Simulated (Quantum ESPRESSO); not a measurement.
## SrO: pressure against volume, fitted and tested on a withheld row

The database entry behind the starting cell differs from later determinations by our own check (about 0.5 % short), so it need not match the best structure at ambient conditions.

System: SrO, 1 Sr and 1 O in the cell, space group Fm-3m. From the study “SrO (Fm-3m): from strain to phonon shift”.

Method: DFT LDA, scalar-relativistic, plane waves, JTH PAW pseudopotentials (Quantum ESPRESSO 7.5). Settings shared by all rows: cutoff 60 Ry, 8×8×8 k-mesh, fixed occupations, SCF threshold 1.00e-12 Ry.

Each row is one run; the cell is scaled evenly and the fractional positions agree within 0.0002.

Computed values, one withheld (times on 4 MPI ranks of Arm Neoverse V2, shared host):

| volume (Å³/atom) | pressure (GPa) | time |
| --- | --- | --- |
| 15.234 | 7.19 | 6.6 s |
| 15.72 | ? | 5.8 s |
| 16.206 | -0.24 | 5.7 s |
| 16.692 | -3.12 | 6.6 s |
| 17.178 | -5.56 | 7.9 s |

**Question.** What pressure should the row at volume = 15.72 Å³/atom hold? Fit a suitable law to the other rows.

**Law.** The bulk modulus is B = −dP/d ln V, and it changes with volume, so the pressure is fitted as a parabola in u = ln(V/16.206). In symbols, P = c0 + c1 u + c2 u², with pressure in GPa.

**Fit.** Least squares on 4 rows gives c0 = -0.23052, c1 = -105.251 and c2 = 237.623.

| volume (Å³/atom) | u | computed | fit | computed − fit |
| --- | --- | --- | --- | --- |
| 15.234 | -0.061852 | 7.19 | 7.189 | 0.001 |
| 16.206 | 0 | -0.24 | -0.231 | -0.009 |
| 16.692 | 0.029548 | -3.12 | -3.133 | 0.013 |
| 17.178 | 0.058248 | -5.56 | -5.555 | -0.005 |

At V = 16.206, where u = 0, the slope gives B = −dP/d ln V = 105 GPa. The fit crosses zero pressure at u = -0.00218, V = 16.17 Å³/atom.

**Prediction.** At volume = 15.72 Å³/atom, u = -0.030448, so the law predicts 3.194 GPa. The computed value is 3.17 GPa, 0.024 below the prediction (0.8 % of it). The row lies between fitted rows, so this is an interpolation.

[Hosts, paths, dates, database ids (printed as entryN), source tags and the programs' standing remarks are cut or masked in the printed files.]
